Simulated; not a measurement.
# Collinear magnetic orders of EuTiO3, part 2 of 2

Aim: find out whether EuTiO3 carries moments, and which collinear order costs least.

Plane-wave spin-polarised DFT; first run at PBE with U = 6 eV on Eu f and U = 3 eV on Ti d; each input names its own settings.

So far. Step 3 (Order 2, typed as antiferro q=(0,0,1/2) +−+−): The run ends antiferromagnetic, with moments up to 6.82 μB; some typed moments fell under 0.15 μB, 0.416 meV an atom above the first run in free energy. Step 4 (Order 3, typed as antiferro q=(1/2,1/2,1/2) +−+−): The run ends antiferromagnetic, with moments up to 6.82 μB; some typed moments fell under 0.15 μB, 0.413 meV an atom above the first run in free energy.

## 5. Order 4, typed as antiferro q=(0,1/2,1/2) +−+−

Level of this step: PBE with U = 6 eV on Eu f and U = 3 eV on Ti d; plane-wave spin-polarised DFT, collinear, default PAW files, self-consistent single point.

A self-consistent run from these starting moments shows which magnetic state they lead to.

The shells start from the occupation matrices of the lowest run so far, in the hope that the orders share one orbital state.

The cell is doubled to 10 atoms to hold this order.

This run holds the same structure in another cell (a 7.810 → 3.905 Å, b 5.523 → 7.810 Å, α 60.0 → 45.0°, β 45.0 → 90.0°, γ 45.0 → 90.0°).

input.yaml

```yaml
crystal:
  lattice:
    - [3.905, 0.0, 0.0]
    - [0.0, 7.81, 0.0]
    - [0.0, 3.905, 3.905]
  atoms:
    - { symbol: Eu, position: [0.0, 0.0, 0.0], spin: 7.0 }
    - { symbol: Eu, position: [0.0, 0.5, 0.0], spin: -7.0 }
    - { symbol: Ti, position: [0.5, 0.0, 0.5], spin: 1.0 }
    - { symbol: Ti, position: [0.5, 0.5, 0.5], spin: -1.0 }
    - { symbol: O, position: [0.5, 0.25, 0.0] }
    - { symbol: O, position: [0.5, 0.75, 0.0] }
    - { symbol: O, position: [0.0, 0.0, 0.5] }
    - { symbol: O, position: [0.0, 0.5, 0.5] }
    - { symbol: O, position: [0.5, 0.75, 0.5] }
    - { symbol: O, position: [0.5, 0.25, 0.5] }
magnetization:
  spin_polarized: true
kpoints:
  mp_grid: { grid: [8, 4, 8] }
hamiltonian:
  xc: pbe
  hubbard:
    occupation_matrices:
      a0_more:
        matrix:
          - [0.9975, 0.0, 0.0, 0.0, 0.0, 0.0, 0.0]
          - [0.0, 0.9969, 0.0, 0.0, 0.0, -0.0004, 0.0]
          - [0.0, 0.0, 0.9969, 0.0, 0.0, 0.0, 0.0004]
          - [0.0, 0.0, 0.0, 0.9966, 0.0, 0.0, 0.0]
          - [0.0, 0.0, 0.0, 0.0, 0.9828, 0.0, 0.0]
          - [0.0, -0.0004, 0.0, 0.0, 0.0, 0.9971, 0.0]
          - [0.0, 0.0, 0.0004, 0.0, 0.0, 0.0, 0.9971]
      a0_less:
        matrix:
          - [0.002, 0.0, 0.0, 0.0, 0.0, 0.0, 0.0]
          - [0.0, 0.0036, 0.0, 0.0, 0.0, 0.0013, 0.0]
          - [0.0, 0.0, 0.0036, 0.0, 0.0, 0.0, -0.0013]
          - [0.0, 0.0, 0.0, 0.0046, 0.0, 0.0, 0.0]
          - [0.0, 0.0, 0.0, 0.0, 0.0021, 0.0, 0.0]
          - [0.0, 0.0013, 0.0, 0.0, 0.0, 0.003, 0.0]
          - [0.0, 0.0, -0.0013, 0.0, 0.0, 0.0, 0.003]
      a1_more:
        matrix:
          - [0.2926, 0.0, 0.0, 0.0, 0.0]
          - [0.0, 0.1783, 0.0, 0.0, 0.0]
          - [0.0, 0.0, 0.1783, 0.0, 0.0]
          - [0.0, 0.0, 0.0, 0.2926, 0.0]
          - [0.0, 0.0, 0.0, 0.0, 0.1783]
      a1_less:
        matrix:
          - [0.2909, 0.0, 0.0, 0.0, 0.0]
          - [0.0, 0.1662, 0.0, 0.0, 0.0]
          - [0.0, 0.0, 0.1662, 0.0, 0.0]
          - [0.0, 0.0, 0.0, 0.2909, 0.0]
          - [0.0, 0.0, 0.0, 0.0, 0.1662]
    sites:
      - { site: 0, l: f, u_eff: 6.0, starting_ns: [{ spin: up, occupation_matrix: a0_more }, { spin: down, occupation_matrix: a0_less }] }
      - { site: 1, l: f, u_eff: 6.0, starting_ns: [{ spin: up, occupation_matrix: a0_less }, { spin: down, occupation_matrix: a0_more }] }
      - { site: 2, l: d, u_eff: 3.0, starting_ns: [{ spin: up, occupation_matrix: a1_more }, { spin: down, occupation_matrix: a1_less }] }
      - { site: 3, l: d, u_eff: 3.0, starting_ns: [{ spin: up, occupation_matrix: a1_less }, { spin: down, occupation_matrix: a1_more }] }
scf:
  occupations: { method: fermi_dirac, width: 0.1 }
  lower_state_search: "off"
checkpoint:
  write: ground.run
  compress: false
  write_wavefunctions: false
  write_every: 100000
```

Command:

```console
dft run input.yaml --threads 4 --pin off --max-ram 8192MiB --backend cpu --events-out ev --progress --plain --runs-dir out
```

Numbers of over 12 decimals in the logs are rounded to 6 here.

Output:

```text
[...]
Crystal: 10 atoms, lattice volume = 119.095 Å³
Basis set: ecut = 420 eV, 2369 PW (Γ)
Bands: 66, of which v1, the nominal top of the filled ones, is band 47 counted from 1 (46 counted from 0)
Symmetry: 4 space group operations
k-points: 90 of 256
[...]
Starting moments: Σ|m| = 16 μB on 4 of 10 sites
[...]
Free energy (F): -25947.380142 eV
[...]
Internal energy: -25947.376827 eV  (E = F + TS)
E sigma→0 (E₀):  -25947.378485 eV
Entropy (-TS):   -0.003315 eV (-0.332 meV/atom)
Fermi energy:    13.519614 eV
[...]
--- Specified on-site occupations, and those of the state reported ---
  electrons in the specified blocks: 18.3746 specified, 18.3764 found
[...]
Occupation matrices written to <dir>
[key lines of the parts left out:]
SCF converged after 14 iterations
Magnetization: 0.0000 μB (47.0000 up, 47.0000 down)
```

It took 42 s on 4 threads of Arm Neoverse N1, shared host; peak memory 1.5 GiB.

The run ends antiferromagnetic, with moments up to 6.82 μB; some typed moments fell under 0.15 μB, 0.575 meV an atom above the first run in free energy.

## 6. Run 5 (ferri +−)

To compare like with like, the orbital state of the lowest run so far is carried over.

Edit input.yaml of step 5 so:

```diff
@@ -3,15 +3,10 @@
     - [3.905, 0.0, 0.0]
-    - [0.0, 7.81, 0.0]
-    - [0.0, 3.905, 3.905]
+    - [0.0, 3.905, 0.0]
+    - [0.0, 0.0, 3.905]
   atoms:
     - { symbol: Eu, position: [0.0, 0.0, 0.0], spin: 7.0 }
-    - { symbol: Eu, position: [0.0, 0.5, 0.0], spin: -7.0 }
-    - { symbol: Ti, position: [0.5, 0.0, 0.5], spin: 1.0 }
     - { symbol: Ti, position: [0.5, 0.5, 0.5], spin: -1.0 }
-    - { symbol: O, position: [0.5, 0.25, 0.0] }
-    - { symbol: O, position: [0.5, 0.75, 0.0] }
-    - { symbol: O, position: [0.0, 0.0, 0.5] }
+    - { symbol: O, position: [0.5, 0.5, 0.0] }
     - { symbol: O, position: [0.0, 0.5, 0.5] }
-    - { symbol: O, position: [0.5, 0.75, 0.5] }
-    - { symbol: O, position: [0.5, 0.25, 0.5] }
+    - { symbol: O, position: [0.5, 0.0, 0.5] }
 magnetization:
@@ -19,3 +14,3 @@
 kpoints:
-  mp_grid: { grid: [8, 4, 8] }
+  mp_grid: { grid: [8, 8, 8] }
 hamiltonian:
@@ -58,5 +53,3 @@
       - { site: 0, l: f, u_eff: 6.0, starting_ns: [{ spin: up, occupation_matrix: a0_more }, { spin: down, occupation_matrix: a0_less }] }
-      - { site: 1, l: f, u_eff: 6.0, starting_ns: [{ spin: up, occupation_matrix: a0_less }, { spin: down, occupation_matrix: a0_more }] }
-      - { site: 2, l: d, u_eff: 3.0, starting_ns: [{ spin: up, occupation_matrix: a1_more }, { spin: down, occupation_matrix: a1_less }] }
-      - { site: 3, l: d, u_eff: 3.0, starting_ns: [{ spin: up, occupation_matrix: a1_less }, { spin: down, occupation_matrix: a1_more }] }
+      - { site: 1, l: d, u_eff: 3.0, starting_ns: [{ spin: up, occupation_matrix: a1_less }, { spin: down, occupation_matrix: a1_more }] }
 scf:
```

Output:

```text
[...]
Crystal: 5 atoms, lattice volume = 59.547 Å³
Basis set: ecut = 420 eV, 1189 PW (Γ)
Bands: 33, of which v1, the nominal top of the filled ones, is band 24 counted from 1 (23 counted from 0)
Symmetry: 16 space group operations
k-points: 75 of 512
[...]
Starting moments: Σ|m| = 8 μB on 2 of 5 sites
[...]
Free energy (F): -12973.692945 eV
[...]
Internal energy: -12973.691079 eV  (E = F + TS)
E sigma→0 (E₀):  -12973.692012 eV
Entropy (-TS):   -0.001866 eV (-0.373 meV/atom)
Fermi energy:    13.531764 eV
[...]
--- Specified on-site occupations, and those of the state reported ---
  electrons in the specified blocks: 9.1873 specified, 9.1869 found
[...]
Occupation matrices written to <dir>
[key lines of the parts left out:]
SCF converged after 15 iterations
Magnetization: 6.9991 μB (26.9996 up, 20.0004 down)
```

Wall time 16 s (4 threads); peak memory 0.75 GiB.

The run ends ferromagnetic, with moments up to 6.82 μB; some typed moments fell under 0.15 μB.

## 7. Order 6, typed as ferro ++

An open shell under U can end in several orbital states, so this order is run again from the occupation matrices of the lowest run so far.

Edit input.yaml of step 6 so:

```diff
@@ -7,3 +7,3 @@
     - { symbol: Eu, position: [0.0, 0.0, 0.0], spin: 7.0 }
-    - { symbol: Ti, position: [0.5, 0.5, 0.5], spin: -1.0 }
+    - { symbol: Ti, position: [0.5, 0.5, 0.5], spin: 1.0 }
     - { symbol: O, position: [0.5, 0.5, 0.0] }
@@ -53,3 +53,3 @@
       - { site: 0, l: f, u_eff: 6.0, starting_ns: [{ spin: up, occupation_matrix: a0_more }, { spin: down, occupation_matrix: a0_less }] }
-      - { site: 1, l: d, u_eff: 3.0, starting_ns: [{ spin: up, occupation_matrix: a1_less }, { spin: down, occupation_matrix: a1_more }] }
+      - { site: 1, l: d, u_eff: 3.0, starting_ns: [{ spin: up, occupation_matrix: a1_more }, { spin: down, occupation_matrix: a1_less }] }
 scf:
```

Output:

```text
[...]
Crystal: 5 atoms, lattice volume = 59.547 Å³
Basis set: ecut = 420 eV, 1189 PW (Γ)
Bands: 33, of which v1, the nominal top of the filled ones, is band 24 counted from 1 (23 counted from 0)
Symmetry: 16 space group operations
k-points: 75 of 512
[...]
Starting moments: Σ|m| = 8 μB on 2 of 5 sites
[...]
Free energy (F): -12973.692945 eV
[...]
Internal energy: -12973.691081 eV  (E = F + TS)
E sigma→0 (E₀):  -12973.692013 eV
Entropy (-TS):   -0.001864 eV (-0.373 meV/atom)
Fermi energy:    13.531689 eV
[...]
--- Specified on-site occupations, and those of the state reported ---
  electrons in the specified blocks: 9.1873 specified, 9.1869 found
[...]
Occupation matrices written to <dir>
[key lines of the parts left out:]
SCF converged after 15 iterations
Magnetization: 6.9991 μB (26.9996 up, 20.0004 down)
```

It took 16 s on 4 threads; peak memory 0.75 GiB; 59 s of CPU time.

The run ends ferromagnetic, with moments up to 6.82 μB; some typed moments fell under 0.15 μB.

It ends on the same state as the earlier run of this order.

## 8. Run 7 (antiferro q=(1/2,1/2,1/2) +−+−)

The same order again, its shells started from the orbital state of the lowest run.

Edit input.yaml of step 7 so:

```diff
@@ -2,10 +2,15 @@
   lattice:
-    - [3.905, 0.0, 0.0]
-    - [0.0, 3.905, 0.0]
-    - [0.0, 0.0, 3.905]
+    - [7.81, 0.0, 0.0]
+    - [3.905, 3.905, 0.0]
+    - [3.905, 0.0, 3.905]
   atoms:
     - { symbol: Eu, position: [0.0, 0.0, 0.0], spin: 7.0 }
-    - { symbol: Ti, position: [0.5, 0.5, 0.5], spin: 1.0 }
+    - { symbol: Eu, position: [0.5, 0.0, 0.0], spin: -7.0 }
+    - { symbol: Ti, position: [0.75, 0.5, 0.5], spin: 1.0 }
+    - { symbol: Ti, position: [0.25, 0.5, 0.5], spin: -1.0 }
+    - { symbol: O, position: [0.0, 0.5, 0.0] }
     - { symbol: O, position: [0.5, 0.5, 0.0] }
+    - { symbol: O, position: [0.5, 0.5, 0.5] }
     - { symbol: O, position: [0.0, 0.5, 0.5] }
+    - { symbol: O, position: [0.0, 0.0, 0.5] }
     - { symbol: O, position: [0.5, 0.0, 0.5] }
@@ -14,3 +19,3 @@
 kpoints:
-  mp_grid: { grid: [8, 8, 8] }
+  mp_grid: { grid: [4, 8, 8] }
 hamiltonian:
@@ -53,3 +58,5 @@
       - { site: 0, l: f, u_eff: 6.0, starting_ns: [{ spin: up, occupation_matrix: a0_more }, { spin: down, occupation_matrix: a0_less }] }
-      - { site: 1, l: d, u_eff: 3.0, starting_ns: [{ spin: up, occupation_matrix: a1_more }, { spin: down, occupation_matrix: a1_less }] }
+      - { site: 1, l: f, u_eff: 6.0, starting_ns: [{ spin: up, occupation_matrix: a0_less }, { spin: down, occupation_matrix: a0_more }] }
+      - { site: 2, l: d, u_eff: 3.0, starting_ns: [{ spin: up, occupation_matrix: a1_more }, { spin: down, occupation_matrix: a1_less }] }
+      - { site: 3, l: d, u_eff: 3.0, starting_ns: [{ spin: up, occupation_matrix: a1_less }, { spin: down, occupation_matrix: a1_more }] }
 scf:
```

Output:

```text
[...]
Crystal: 10 atoms, lattice volume = 119.095 Å³
Basis set: ecut = 420 eV, 2277 PW (Γ)
Bands: 66, of which v1, the nominal top of the filled ones, is band 47 counted from 1 (46 counted from 0)
Symmetry: 8 space group operations
k-points: 39 of 256 (time reversal used)
[...]
Starting moments: Σ|m| = 16 μB on 4 of 10 sites
[...]
Free energy (F): -25947.381762 eV
[...]
Internal energy: -25947.378253 eV  (E = F + TS)
E sigma→0 (E₀):  -25947.380007 eV
Entropy (-TS):   -0.003509 eV (-0.351 meV/atom)
Fermi energy:    13.532522 eV
[...]
--- Specified on-site occupations, and those of the state reported ---
  electrons in the specified blocks: 18.3746 specified, 18.3758 found
[...]
Occupation matrices written to <dir>
[key lines of the parts left out:]
SCF converged after 14 iterations
Magnetization: 0.0000 μB (47.0000 up, 47.0000 down)
```

Elapsed: 25 s, on 4 threads; peak memory 0.99 GiB.

The run ends antiferromagnetic, with moments up to 6.82 μB; some typed moments fell under 0.15 μB, 0.413 meV an atom above the first run in free energy.

It ends on the same state as the earlier run of this order.

## 9. Order 8, typed as antiferro q=(0,0,1/2) +−+−

An open shell under U can end in several orbital states, so this order is run again from the occupation matrices of the lowest run so far.

Edit input.yaml of step 8 so:

```diff
@@ -2,16 +2,16 @@
   lattice:
-    - [7.81, 0.0, 0.0]
-    - [3.905, 3.905, 0.0]
-    - [3.905, 0.0, 3.905]
+    - [3.905, 0.0, 0.0]
+    - [0.0, 3.905, 0.0]
+    - [0.0, 0.0, 7.81]
   atoms:
     - { symbol: Eu, position: [0.0, 0.0, 0.0], spin: 7.0 }
-    - { symbol: Eu, position: [0.5, 0.0, 0.0], spin: -7.0 }
-    - { symbol: Ti, position: [0.75, 0.5, 0.5], spin: 1.0 }
-    - { symbol: Ti, position: [0.25, 0.5, 0.5], spin: -1.0 }
-    - { symbol: O, position: [0.0, 0.5, 0.0] }
+    - { symbol: Eu, position: [0.0, 0.0, 0.5], spin: -7.0 }
+    - { symbol: Ti, position: [0.5, 0.5, 0.25], spin: 1.0 }
+    - { symbol: Ti, position: [0.5, 0.5, 0.75], spin: -1.0 }
     - { symbol: O, position: [0.5, 0.5, 0.0] }
     - { symbol: O, position: [0.5, 0.5, 0.5] }
-    - { symbol: O, position: [0.0, 0.5, 0.5] }
-    - { symbol: O, position: [0.0, 0.0, 0.5] }
-    - { symbol: O, position: [0.5, 0.0, 0.5] }
+    - { symbol: O, position: [0.0, 0.5, 0.25] }
+    - { symbol: O, position: [0.0, 0.5, 0.75] }
+    - { symbol: O, position: [0.5, 0.0, 0.25] }
+    - { symbol: O, position: [0.5, 0.0, 0.75] }
 magnetization:
@@ -19,3 +19,3 @@
 kpoints:
-  mp_grid: { grid: [4, 8, 8] }
+  mp_grid: { grid: [8, 8, 4] }
 hamiltonian:
```

Output:

```text
[...]
Crystal: 10 atoms, lattice volume = 119.095 Å³
Basis set: ecut = 420 eV, 2355 PW (Γ)
Bands: 66, of which v1, the nominal top of the filled ones, is band 47 counted from 1 (46 counted from 0)
Symmetry: 8 space group operations
[...]
k-points: 45 of 256 (time reversal used)
[...]
Starting moments: Σ|m| = 16 μB on 4 of 10 sites
[...]
Free energy (F): -25947.381731 eV
[...]
Internal energy: -25947.378393 eV  (E = F + TS)
E sigma→0 (E₀):  -25947.380062 eV
Entropy (-TS):   -0.003338 eV (-0.334 meV/atom)
Fermi energy:    13.518694 eV
[...]
--- Specified on-site occupations, and those of the state reported ---
  electrons in the specified blocks: 18.3746 specified, 18.3757 found
[...]
Occupation matrices written to <dir>
[key lines of the parts left out:]
SCF converged after 15 iterations
Magnetization: 0.0000 μB (47.0000 up, 47.0000 down)
```

The job ended after 34 s (4 threads; peak memory 1 GiB).

The run ends antiferromagnetic, with moments up to 6.82 μB; some typed moments fell under 0.15 μB, 0.416 meV an atom above the first run in free energy.

It ends on the same state as the earlier run of this order.

## 10. Order 9, typed as antiferro q=(0,1/2,1/2) +−+−

The same order again, its shells started from the orbital state of the lowest run.

Edit input.yaml of step 9 so:

```diff
@@ -3,15 +3,15 @@
     - [3.905, 0.0, 0.0]
-    - [0.0, 3.905, 0.0]
-    - [0.0, 0.0, 7.81]
+    - [0.0, 7.81, 0.0]
+    - [0.0, 3.905, 3.905]
   atoms:
     - { symbol: Eu, position: [0.0, 0.0, 0.0], spin: 7.0 }
-    - { symbol: Eu, position: [0.0, 0.0, 0.5], spin: -7.0 }
-    - { symbol: Ti, position: [0.5, 0.5, 0.25], spin: 1.0 }
-    - { symbol: Ti, position: [0.5, 0.5, 0.75], spin: -1.0 }
-    - { symbol: O, position: [0.5, 0.5, 0.0] }
-    - { symbol: O, position: [0.5, 0.5, 0.5] }
-    - { symbol: O, position: [0.0, 0.5, 0.25] }
-    - { symbol: O, position: [0.0, 0.5, 0.75] }
-    - { symbol: O, position: [0.5, 0.0, 0.25] }
-    - { symbol: O, position: [0.5, 0.0, 0.75] }
+    - { symbol: Eu, position: [0.0, 0.5, 0.0], spin: -7.0 }
+    - { symbol: Ti, position: [0.5, 0.0, 0.5], spin: 1.0 }
+    - { symbol: Ti, position: [0.5, 0.5, 0.5], spin: -1.0 }
+    - { symbol: O, position: [0.5, 0.25, 0.0] }
+    - { symbol: O, position: [0.5, 0.75, 0.0] }
+    - { symbol: O, position: [0.0, 0.0, 0.5] }
+    - { symbol: O, position: [0.0, 0.5, 0.5] }
+    - { symbol: O, position: [0.5, 0.75, 0.5] }
+    - { symbol: O, position: [0.5, 0.25, 0.5] }
 magnetization:
@@ -19,3 +19,3 @@
 kpoints:
-  mp_grid: { grid: [8, 8, 4] }
+  mp_grid: { grid: [8, 4, 8] }
 hamiltonian:
```

Output:

```text
[...]
Crystal: 10 atoms, lattice volume = 119.095 Å³
Basis set: ecut = 420 eV, 2369 PW (Γ)
Bands: 66, of which v1, the nominal top of the filled ones, is band 47 counted from 1 (46 counted from 0)
Symmetry: 4 space group operations
k-points: 90 of 256
[...]
Starting moments: Σ|m| = 16 μB on 4 of 10 sites
[...]
Free energy (F): -25947.380142 eV
[...]
Internal energy: -25947.376827 eV  (E = F + TS)
E sigma→0 (E₀):  -25947.378485 eV
Entropy (-TS):   -0.003315 eV (-0.332 meV/atom)
Fermi energy:    13.519614 eV
[...]
--- Specified on-site occupations, and those of the state reported ---
  electrons in the specified blocks: 18.3746 specified, 18.3764 found
[...]
Occupation matrices written to <dir>
[key lines of the parts left out:]
SCF converged after 14 iterations
Magnetization: 0.0000 μB (47.0000 up, 47.0000 down)
```

It took 37 s on 4 threads; peak memory 1.5 GiB.

The run ends antiferromagnetic, with moments up to 6.82 μB; some typed moments fell under 0.15 μB, 0.575 meV an atom above the first run in free energy.

It ends on the same state as the earlier run of this order.

## 11. Energies of the orders

Lowest of the starts tried; no proof of the ground state; magnetic atoms are those with over 0.25 μB in the lowest state with moments; «order kept» is no where a typed moment turned over or fell under 0.15 μB. Ranking, by row:

```
                   typed order        final state  order kept  energy over the lowest (meV an atom)  energy (meV a magnetic atom)  largest moment (μB)  net moment (μB a cell)  atoms
                      ferri +-      ferromagnetic          no                                     0                             0                6.824                   6.999      5
                      ferro ++      ferromagnetic          no                                     0                             0                6.824                   6.999      5
antiferro q=(1/2,1/2,1/2) +-+-  antiferromagnetic          no                                 0.413                         2.065                6.822                       0     10
    antiferro q=(0,0,1/2) +-+-  antiferromagnetic          no                                 0.416                          2.08                6.823                       0     10
  antiferro q=(0,1/2,1/2) +-+-  antiferromagnetic          no                                 0.575                         2.874                6.823                       0     10
```

## 12. Outcome

* lowest state found: ferromagnetic (typed ferri +−)
* largest site moment in that state: 6.82 μB
* net moment a cell in that state: 7 μB
* next state: antiferromagnetic, 2.06 meV a magnetic atom higher

What this shows: Of the runs that finished, the ferromagnetic state from the start «ferri +−» lies lowest, with moments up to 6.82 μB, 2.1 meV a magnetic atom below the next, an antiferromagnetic state.

To bear in mind: Only the starts of this study were tried; further patterns, canted and longer-period orders are not in the ranking. The cell is a database entry; whether it is the phase that this substance takes at low temperature was not checked, so the results belong to this structure alone. The program's own search for lower states was off in the run that this rests on. The 4f shell is half filled, so it carries no orbital moment to first order.

[Logs and program files are shortened in this print: banners, set-up blocks, solver, clock and traceback lines can be left out without a mark of their own.]

[Logs are printed without paths, hosts, clocks, repeated set-up lines and the standing remarks that a program may print on its own settings, such as how far it seeks lower states.]

[Hosts, paths, dates, database ids (printed as entryN), source tags and the programs' standing remarks are cut or masked in the printed files.]

[Where a cell is said to come from a database of computed structures, the database is the Materials Project.]
